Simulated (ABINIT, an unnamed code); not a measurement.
# MgO (P6_3/mmc): bands and cutoff in G0W0 with ABINIT, part 2 of 2

Aim: raise bands and screening cutoff together for MgO (P6_3/mmc) and follow gap.

ABINIT 10.8.3; LDA and many-body steps on it, plane waves. Known limits of the many-body steps: not at the basis limit; coarse k mesh.

So far. Step 3 (Screening, 3×3×4 mesh, 24 bands, screening to 62.6 eV): Local fields lower ε∞ by 3 %. On a Γ-centred mesh this coarse the value itself is usually too large, while a short band sum pulls it down. Step 4 (24 bands, 62.6 eV): The gap on the mesh goes from 3.37 eV to 5.99 eV, a correction of +2.63 eV.

## 6. 45 bands, 114.3 eV

This step: G0W0 on LDA, plane waves, norm-conserving pseudopotentials.

The input, run.abi:

```
acell 3*1.0 Angstrom
rprim 
  3.486377862706 0.000000000024 0.000000000000
  -1.743188931373 3.019291796283 0.000000000000
  0.000000000000 0.000000000000 4.178041220000
ntypat 2
znucl 12 8
natom 4
typat 1 1 2 2
xred 
  0.666666666667 0.333333333333 0.750000000000
  0.333333333333 0.666666666667 0.250000000000
  0.666666666667 0.333333333333 0.250000000000
  0.333333333333 0.666666666667 0.750000000000
pp_dirpath "pseudos"
pseudos "Mg.upf, O.upf"
ecut 38
ngkpt 3 3 4
nshiftk 1
shiftk 0 0 0
kptopt 1
chksymbreak 0
istwfk *1
occopt 1
irdwfk 1
optdriver 4
nband 45
gwcalctyp 0
ecutsigx 38
symsigma 1
nkptgw 1
kptgw 
  0.0000000000 0.0000000000 0.0000000000
bdgw 
  14 18
ecuteps 4.2
irdscr 1
ppmodel 1
indata_prefix "in"
outdata_prefix "out"
tmpdata_prefix "tmp"
```

Command:

```console
> OMP_NUM_THREADS=1 mpirun -n 4 abinit run.abi > log
```

The log of the run:

```text
.Version 10.8.3 of ABINIT. v10.8.2 released Aug 2026.

 Symmetries : space group P6_3/m m c (#194); Bravais hP (primitive hexag.)
[... echo of the input left out ...]
== DATASET  1 ==================================================================
-   mpi_nproc: 4, omp_nthreads: 1 (-1 if OMP is not activated)

--- !DatasetInfo
iteration_state: {dtset: 1, }
dimensions: {natom: 4, nkpt: 9, mband: 45, nsppol: 1, nspinor: 1, nspden: 1, mpw: 3333, }
cutoff_energies: {ecut:  38.0, pawecutdg:  -1.0, }
electrons: {nelect:   3.20000000E+01, charge:   0.00000000E+00, occopt:   1.00000000E+00, tsmear:   1.00000000E-02, }

 SIGMA: Calculation of the GW corrections

 Based on a program developped by R.W. Godby, V. Olevano, G. Onida, and L. Reining.
 Incorporated in ABINIT by V. Olevano, G.-M. Rignanese, and M. Torrent.
.Using double precision arithmetic ; gwpc =  8

[... cell and pseudopotentials left out ...]
--------------------------------------------------------------------------------

 ==== K-mesh for the wavefunctions ====
 Number of points in the irreducible wedge :     9
[... list of points left out ...]
 Together with 24 symmetry operations and time-reversal symmetry
 yields    36 points in the full Brillouin Zone.

 ==== Q-mesh for screening function ====
 Number of points in the irreducible wedge :     9
[... list of points left out ...]
 Together with 24 symmetry operations and time-reversal symmetry
 yields    36 points in the full Brillouin Zone.

 vcoul_init : cutoff-mode = AUXILIARY_FUNCTION
 q-points for optical limit:   1
     1)      0.000010    0.000020    0.000030
 setmesh: FFT mesh size selected  =    36x   36x   48
          total number of points  =        62208

 Number of electrons calculated from density =   32.0000; Expected =   32.0000
[...]
number of q-points in IBZ                           9
 number of symmetry operations                      24
 number of k-points in BZ                           36
 number of q-points in BZ                           36
 number of frequencies for dSigma/dE                 9
 frequency step for dSigma/dE [eV]                0.25
 number of omega for Sigma on real axis              0
 max omega for Sigma on real axis  [eV]           0.00
 zcut for avoiding poles [eV]                     0.10

 EPSILON^-1 parameters (SCR file):
 dimension of the eps^-1 matrix on file            109
 dimension of the eps^-1 matrix used               109
 number of plane-waves for wavefunctions          3327
 number of bands                                    45
 number of q-points in IBZ                           9
 number of frequencies                               2
 number of real frequencies                          1
 number of imag frequencies                          1

 matrix elements of self-energy operator (all in [eV])

 Perturbative Calculation

--- !SelfEnergy_ee
iteration_state: {dtset: 1, }
kpoint     : [   0.000,    0.000,    0.000, ]
spin       : 1
KS_gap     :    3.366
QP_gap     :    5.530
Delta_QP_KS:    2.163
data: !SigmaeeData |
     Band     E0 <VxcDFT>   SigX SigC(E0)      Z dSigC/dE  Sig(E)    E-E0       E
       14   2.123 -18.920 -24.451   4.478   0.801  -0.249 -19.763  -0.843   1.280
       15   2.123 -18.920 -24.451   4.478   0.801  -0.249 -19.763  -0.843   1.280
       16   2.920 -19.927 -25.206   4.413   0.804  -0.244 -20.623  -0.696   2.224
       17   6.286 -11.373  -6.894  -2.773   0.859  -0.164  -9.907   1.467   7.753
       18  12.186 -10.863  -5.032  -3.418   0.865  -0.156  -8.776   2.086  14.273

== END DATASET(S) ==============================================================
================================================================================

 -outvars: echo values of variables after computation  --------
           etotal      0.0000000000E+00
            nband          45
             nkpt           9
          spgroup         194
 [... the other variables as echoed above ...]

 Calculation completed.
```

This step gave:

```
G0W0 gap on the points computed              : 5.529 eV
starting gap on the mesh                     : 3.366 eV
k of the valence top                         : 0, 0, 0
k of the conduction bottom                   : 0, 0, 0
Z at the valence top                         : 0.804
Z at the conduction bottom                   : 0.859
least direct G0W0 gap on the computed points : 5.529 eV
```

Against G0W0 in ABINIT (3×3×4 mesh, 24 bands, screening to 62.6 eV, Godby-Needs plasmon pole), the gap moves by −0.463 eV.

## 7. Screening, 3×3×4 mesh, 87 bands, screening to 176.9 eV

This step: RPA screening on LDA, plane waves, norm-conserving pseudopotentials.

Edit run.abi of step 6 so:

```diff
@@ -25,15 +25,8 @@
 irdwfk 1
-optdriver 4
-nband 45
-gwcalctyp 0
-ecutsigx 38
-symsigma 1
-nkptgw 1
-kptgw 
-  0.0000000000 0.0000000000 0.0000000000
-bdgw 
-  14 18
-ecuteps 4.2
-irdscr 1
-ppmodel 1
+optdriver 3
+nband 87
+ecuteps 6.5
+inclvkb 2
+awtr 1
+symchi 1
 indata_prefix "in"
```

The log of the run:

```text
.Version 10.8.3 of ABINIT. v10.8.2 released Aug 2026.

 Symmetries : space group P6_3/m m c (#194); Bravais hP (primitive hexag.)
[... echo of the input left out ...]
== DATASET  1 ==================================================================
-   mpi_nproc: 4, omp_nthreads: 1 (-1 if OMP is not activated)

--- !DatasetInfo
iteration_state: {dtset: 1, }
dimensions: {natom: 4, nkpt: 9, mband: 87, nsppol: 1, nspinor: 1, nspden: 1, mpw: 3333, }
cutoff_energies: {ecut:  38.0, pawecutdg:  -1.0, }
[...]
--------------------------------------------------------------------------------
[... chi0 elements left out ...]
 For q-point:  0.000010 0.000020 0.000030
  dielectric constant =   2.9875
  dielectric constant without local fields =   3.2265

  Average fulfillment of the sum rule on Im[epsilon] for q-point    1 :     48.58  [%]
[... wings left out ...]
  q-point number  2        q = ( 0.333333, 0.000000, 0.000000) [r.l.u.]
--------------------------------------------------------------------------------
[... chi0 elements left out ...]
  Average fulfillment of the sum rule on Im[epsilon] for q-point    2 :     56.08  [%]

 [... 7 further q-points ...]
```

Numbers from this step:

```yaml
eps_infinity_with_local_fields_on_this_mesh_along_the_program_s_q_direction: 2.987
the_same_without_local_fields: 3.227
plasma_frequency: 31.67 eV
plane_waves_in_the_screening_matrix: 225
```

## 8. 87 bands, 176.9 eV

This step: G0W0 on LDA, plane waves, norm-conserving pseudopotentials.

Edit run.abi of step 7 so:

```diff
@@ -25,8 +25,15 @@
 irdwfk 1
-optdriver 3
+optdriver 4
 nband 87
+gwcalctyp 0
+ecutsigx 38
+symsigma 1
+nkptgw 1
+kptgw 
+  0.0000000000 0.0000000000 0.0000000000
+bdgw 
+  14 18
 ecuteps 6.5
-inclvkb 2
-awtr 1
-symchi 1
+irdscr 1
+ppmodel 1
 indata_prefix "in"
```

The log of the run:

```text
.Version 10.8.3 of ABINIT. v10.8.2 released Aug 2026.

 Symmetries : space group P6_3/m m c (#194); Bravais hP (primitive hexag.)
[... echo of the input left out ...]
== DATASET  1 ==================================================================
-   mpi_nproc: 4, omp_nthreads: 1 (-1 if OMP is not activated)

--- !DatasetInfo
iteration_state: {dtset: 1, }
dimensions: {natom: 4, nkpt: 9, mband: 87, nsppol: 1, nspinor: 1, nspden: 1, mpw: 3333, }
cutoff_energies: {ecut:  38.0, pawecutdg:  -1.0, }
[...]
16   2.920 -19.927 -25.206   4.108   0.801  -0.249 -20.864  -0.938   1.982
       17   6.286 -11.373  -6.894  -2.983   0.858  -0.165 -10.089   1.284   7.571
       18  12.186 -10.863  -5.032  -3.768   0.864  -0.157  -9.079   1.783  13.970

== END DATASET(S) ==============================================================
================================================================================

 -outvars: echo values of variables after computation  --------
           etotal      0.0000000000E+00
            nband          87
             nkpt           9
          spgroup         194
 [... the other variables as echoed above ...]

 Calculation completed.
```

Numbers from this step:

```
G0W0 gap on the points computed              : 5.589 eV
starting gap on the mesh                     : 3.366 eV
k of the valence top                         : 0, 0, 0
k of the conduction bottom                   : 0, 0, 0
least direct G0W0 gap on the computed points : 5.589 eV
```

Against G0W0 in ABINIT (3×3×4 mesh, 45 bands, screening to 114.3 eV, Godby-Needs plasmon pole), the gap moves by +0.060 eV.

## 9. The runs together

```csv
run,mesh,bands,screening cutoff (eV),DFT gap (eV),gap on the mesh (eV),direct (eV),ε∞ used
"24 bands, 62.6 eV",3×3×4,24,62.6,3.366,5.992,5.992,2.88
"45 bands, 114.3 eV",3×3×4,45,114.3,3.366,5.529,5.529,2.98
"87 bands, 176.9 eV",3×3×4,87,176.9,3.366,5.589,5.589,2.99
```

## 10. Outcome

| Item | Value |
| --- | --- |
| 24 bands, 62.6 eV | 5.992 eV |
| 45 bands, 114.3 eV | 5.529 eV |
| 87 bands, 176.9 eV | 5.589 eV |
| known limits | not at the basis limit; coarse k mesh |

In words: From the first rung to the last the gap moves by −0.40 eV. The gap turns back along the series, so no limit is drawn from it. In the G0W0 runs levels were corrected at 1 k point alone, so a gap called «on the mesh» is the least over those, and an edge elsewhere would be missed. The 3×3×4 mesh is coarse for this cell, which bears on the long-range parts of exchange and screening.

[Paths, hosts, dates, memory and timing lines, banners, echoed tables and standing remarks are left out of the program output.]

[Logs are printed without paths, hosts, clocks, repeated set-up lines and the standing remarks that a program may print on its own settings, such as how far it seeks lower states.]

[Runs of the session that timed out or met a known fault of the program may be left out.]

[Hosts, paths, dates, database ids (printed as entryN), source tags and the programs' standing remarks are cut or masked in the printed files.]

[G0W0 gaps are taken among the corrected bands and points alone; a level outside them can change the order at an edge.]

[Where the unnamed code stands beside ABINIT at settings called matched, ABINIT's density can come from a denser mesh and the files from another edition; pairs whose starting gaps differed by over 0.03 eV were left out, so agreement reads better than it is.]
